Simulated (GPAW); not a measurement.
# The derivative discontinuity of the GLLB-SC potential in α-quartz, from a free-electron valence band

The fundamental gap of α-quartz is the least energy that leaves a separate electron and hole in the crystal, for instance when ionising radiation passes through a quartz resonator. A Kohn-Sham gap is not yet this energy, because the exact exchange-correlation potential jumps when an electron is added to the filled valence bands. The GLLB-SC potential contains a model of that jump. We estimate its size from the Kohn-Sham gap and the density of valence electrons.

## The response potential and its constant

GLLB splits the exchange potential into a screening part, which is twice the exchange energy per electron, and a response part. The response part is modelled as

$$v_{\rm resp}(\mathbf r)=\sum_i^{\rm filled}K\sqrt{\varepsilon_r-\varepsilon_i}\,\frac{|\psi_i(\mathbf r)|^2}{n(\mathbf r)},\qquad n(\mathbf r)=\sum_i^{\rm filled}|\psi_i(\mathbf r)|^2,$$

with the reference level $\varepsilon_r$ at the valence top. The square root is the first approximation. The constant $K$ is fixed by requiring the right result for the uniform electron gas.

In atomic units the gas has the exchange potential $-k_F/\pi$ and the exchange energy per electron $-3k_F/4\pi$. The response part is therefore

$$v_{\rm resp}=-\frac{k_F}{\pi}+\frac{3k_F}{2\pi}=\frac{k_F}{2\pi}.$$

All $|\psi_i|^2$ are uniform in the gas, so the model gives $K$ times the mean of the root over the Fermi sphere. With $k=k_Fx$ and $x=\sin\theta$,

$$\left\langle\sqrt{\varepsilon_F-\varepsilon}\right\rangle=\frac{3k_F}{\sqrt2}\int_0^1x^2\sqrt{1-x^2}\,dx=\frac{3k_F}{\sqrt2}\int_0^{\pi/2}\sin^2\theta\cos^2\theta\,d\theta=\frac{3k_F}{\sqrt2}\cdot\frac{\pi}{16}.$$

Equating the two expressions gives $K=8\sqrt2/(3\pi^2)$ in atomic units. In other units of energy this is multiplied by the root of the Hartree energy:

$$K=\frac{8\sqrt2}{3\pi^2}\sqrt{E_h}.$$

## The jump

An added electron occupies the conduction bottom, and $\varepsilon_r$ moves up by $E_g^{KS}$. For a filled level at depth $d_i$ below the valence top, the argument of the root changes from $d_i$ to $E_g^{KS}+d_i$. The potential jumps by

$$\Delta v(\mathbf r)=\sum_iK\left[\sqrt{E_g^{KS}+d_i}-\sqrt{d_i}\right]\frac{|\psi_i(\mathbf r)|^2}{n(\mathbf r)}.$$

To first order, the lowest empty state $\psi_c$ is raised by the expectation value of this jump:

$$\Delta_x=\sum_iw_iK\left[\sqrt{E_g^{KS}+d_i}-\sqrt{d_i}\right],\qquad w_i=\int|\psi_c|^2\frac{|\psi_i|^2}{n}\,d^3r.$$

Summing over $i$ cancels $n$, so $\sum_iw_i=\int|\psi_c|^2d^3r=1$. The bracket is largest at $d_i=0$, which gives the bound $\Delta^{\max}=K\sqrt{E_g^{KS}}$. For a vanishing gap the jump vanishes, as it should in a metal.

Two further approximations close the estimate. All outer valence states get equal weight, and their levels are spread like a free-electron band of width $W$. The number of states up to a given height above the band bottom grows as that height to the power 3/2, so the normalised distribution of depths is

$$g(d)=\frac{3}{2W^{3/2}}\sqrt{W-d},$$

and

$$\Delta_x=K\int_0^Wg(d)\left[\sqrt{E_g^{KS}+d}-\sqrt d\right]dd.$$

The width follows from $n=k_F^3/3\pi^2$:

$$W=\frac{\hbar^2}{2m_0}(3\pi^2n)^{2/3}.$$

## Numbers for quartz

The calculations use a measured crystal structure, whose starting point was an entry of the Crystallography Open Database.

| quantity | symbol | value | unit | origin |
| --- | --- | --- | --- | --- |
| volume of the cell | $V$ | 113.2 | Å³ | from the cell |
| valence electrons in the cell: 3 Si × 4 + 6 O × 6 | $N$ | 48 | – | counted from the periodic table |
| origin of the cell | $\text{cell}$ | measured (diffraction) | – | structure |
| k-point mesh of the calculation | $\mathbf{k}$ | 6×6×4 | – | setting of the run |
| Kohn-Sham gap of the GLLB-SC potential on the mesh | $E_g^{KS}$ | 7.218 | eV | computed [1] |
| gap with PBE along the band path (indirect) | $E_g^0$ | 6.031 | eV | computed [2] |

[1] Computed: GPAW 26.7.0, DFT, GLLB-SC with its derivative discontinuity, plane waves, PAW.

[2] Computed: GPAW 26.7.0, DFT, PBE, plane waves, PAW.

Constants: $\hbar^2/2m_0$ = 3.81 eV Å²; $e^2/4\pi\varepsilon_0$ = 14.4 eV Å; $E_h$ = 27.211 eV.

The valence-electron density is

$$n=\frac NV=\frac{48}{113.2\ \text{Å}^3}=0.4240\ \text{Å}^{-3}.$$

It fixes the free-electron plasma energy, which does not enter $\Delta_x$ but allows the electron count to be checked against an electron energy-loss spectrum:

$$\hbar\omega_p=\sqrt{8\pi n\,\frac{e^2}{4\pi\varepsilon_0}\,\frac{\hbar^2}{2m_0}}=\sqrt{10.66\times14.4\times3.81}\ \text{eV}=24.18\ \text{eV}.$$

The constant of the response potential is

$$K=\frac{8\sqrt2}{3\pi^2}\sqrt{27.211\ \text{eV}}=1.993\ \text{eV}^{1/2}.$$

With $3\pi^2n=12.55\ \text{Å}^{-3}$, the band width is

$$W=3.81\ \text{eV Å}^2\times(12.55\ \text{Å}^{-3})^{2/3}=20.6\ \text{eV}.$$

The bound is

$$\Delta^{\max}=1.993\times\sqrt{7.218}\ \text{eV}=5.35\ \text{eV}.$$

For the integral we cut the band into six slices, narrower near the top where $\sqrt d$ varies fastest. A slice from $aW$ to $bW$ holds the share $(1-a)^{3/2}-(1-b)^{3/2}$ of the states, and the bracket is taken at its middle. The third slice, for example, has its middle at $d=\tfrac12(0.12+0.25)\times20.6=3.81$ eV. Its bracket is $\sqrt{7.218+3.81}-\sqrt{3.81}=1.37\ \text{eV}^{1/2}$, and its share is 0.176.

valence band cut into six slices of depth: share of the states, (1 − a)^{3/2} − (1 − b)^{3/2} for a slice from aW to bW, and the jump at its middle (from W and E_g):

| slice (a to b) | depth d (eV) | share | √(E_g + d) − √d | product |
| --- | --- | --- | --- | --- |
| 0 to 0.04 | 0.412 | 0.0594 | 2.12 | 0.126 |
| 0.04 to 0.12 | 1.65 | 0.115 | 1.69 | 0.195 |
| 0.12 to 0.25 | 3.81 | 0.176 | 1.37 | 0.241 |
| 0.25 to 0.45 | 7.21 | 0.242 | 1.11 | 0.269 |
| 0.45 to 0.7 | 11.8 | 0.244 | 0.924 | 0.225 |
| 0.7 to 1 | 17.5 | 0.164 | 0.788 | 0.130 |

The last column adds up to $1.19\ \text{eV}^{1/2}$; finer slices would change this by about one per cent. Hence

$$\Delta_x=1.993\times1.19\ \text{eV}=2.37\ \text{eV},$$

$$E_g^{QP}=E_g^{KS}+\Delta_x=7.218+2.37=9.588\ \text{eV},$$

$$\frac{\Delta_x}{E_g^{KS}}=\frac{2.37}{7.218}=0.328.$$

The discontinuity is thus estimated at about one third of the Kohn-Sham gap.

| step | symbol | value | unit |
| --- | --- | --- | --- |
| valence-electron density | $n$ | 0.4240 | 1/Å³ |
| free-electron plasma energy | $\hbar\omega_p$ | 24.18 | eV |
| constant in eV^(1/2) | $K$ | 1.993 | eV^(1/2) |
| free-electron width of the valence band | $W$ | 20.6 | eV |
| bound | $\Delta^{\max}$ | 5.35 | eV |
| sum of the products | $\sum$ | 1.19 | eV^(1/2) |
| derivative discontinuity | $\Delta_x$ | 2.37 | eV |
| fundamental gap | $E_g^{QP}$ | 9.588 | eV |
| ratio to the Kohn-Sham gap | $\Delta_x/E_g^{KS}$ | 0.328 | – |

## Against the fuller calculations

| quantity | model | reference value | unit | model less reference |
| --- | --- | --- | --- | --- |
| discontinuity, against the program's value from the true orbitals | 2.37 | 2.81 (a) | eV | −0.440 (−15.7 %) |
| gap, against the program's sum | 9.588 | 10.03 (a) | eV | −0.44 (−4.4 %) |
| gap, beside G₀W₀ on PBE extrapolated in the cutoff (3×3×4 mesh) | 9.588 | 9.036 (b) | eV | +0.55 (+6.1 %) |

(a) Full calculation, as in [1].

(b) Full calculation: GPAW 26.7.0, G0W0 on PBE, plane waves, PAW.

The first line is the real test: the same potential and the same Kohn-Sham gap, but with the true orbitals and levels. The estimate is 0.44 eV too low. The second line repeats this miss in eV, and its percentage is smaller only because both gaps contain the same 7.218 eV.

Part of the miss can be argued from the level spectrum. The two deepest slices together hold about 0.41 of the states. In quartz it is mainly the oxygen 2s levels that lie so deep, and they hold 12 of the 48 electrons, a quarter. The oxygen 2p bands above them are narrower than the free-electron band, with flat lone-pair bands at the top. Moving the excess, roughly a sixth of the states, from a bracket near 0.9 to one near 1.5 $\text{eV}^{1/2}$ raises $\Delta_x$ by roughly 0.2 eV, about half of what is missing.

The rest may come from the equal weights. The true weights favour filled states that overlap the lowest empty state, but the sign of this effect is not settled here. Overlap with the upper 2p states would raise $\Delta_x$, while the s-like character of the conduction bottom could favour the deep 2s levels and lower it.

The third line compares with a different theory, which starts from the PBE gap of 6.031 eV; that gap does not enter the estimate. The estimate lies closer to the G₀W₀ gap than the full GLLB-SC value does, but only because its low discontinuity offsets part of the roughly 1 eV by which full GLLB-SC exceeds G₀W₀. Correlation, which is left out of the discontinuity, would reduce it and so bring the full GLLB-SC gap closer to the G₀W₀ one. G₀W₀ on PBE, for its part, tends to give gaps that are too low in wide-gap oxides, so this line does not decide which gap is better. None of these gaps is an optical absorption edge: excitons and zero-point motion, both absent here, would place that edge below the true fundamental gap of the rigid lattice.

## The limiting input

For $\Delta_x$ at the given Kohn-Sham gap, the limiting input is $W$. The cell volume is well known; the doubt lies in reading a free-electron width from it. The scaling follows from the derivative

$$\frac{\partial\Delta_x}{\partial E_g^{KS}}=K\int_0^W\frac{g(d)}{2\sqrt{E_g^{KS}+d}}\,dd.$$

Evaluated with the same slices, it gives $\Delta_x\propto (E_g^{KS})^{0.8}$ near the present values. Multiplying both $E_g^{KS}$ and $W$ by a common factor multiplies $\Delta_x$ by the root of that factor, so the two exponents add up to 1/2 and $\Delta_x\propto W^{-0.3}$. An effective width a little over half of the free-electron one would reproduce the full GLLB-SC discontinuity.

The total gap is more sensitive to the Kohn-Sham gap: an error of 1 eV there shifts $E_g^{QP}$ by about 1.3 eV.

Measured cost of this study's runs, whether or not they are used above (GPAW, SiO2, 9 atoms, cutoff 600 eV), all on 4 MPI ranks of Intel Xeon Platinum 8375C at 2.90GHz (Ice Lake), shared host:

| run | level | k-mesh | bands | screening cutoff | frequencies | wall time |
| --- | --- | --- | --- | --- | --- | --- |
| SCF | PBE | 6×6×4 | – | – | – | 64 s |
| bands | PBE | – | – | – | – | 2.1 min |
| states at fixed density | PBE | 3×3×4 | 267 | – | – | 3.9 min |
| G0W0 | PBE | 3×3×4 | 42 | 30 eV | plasmon pole | 50 s |
| G0W0 | PBE | 3×3×4 | 119 | 60 eV | plasmon pole | 2.6 min |
| SCF | GLLB-SC | 6×6×4 | – | – | – | 2.5 min |
| G0W0 | PBE | 3×3×4 | – | 100 eV | plasmon pole | 9.2 min |

Each time is that of one step. Some steps read the files of earlier runs, which need not all be listed here.
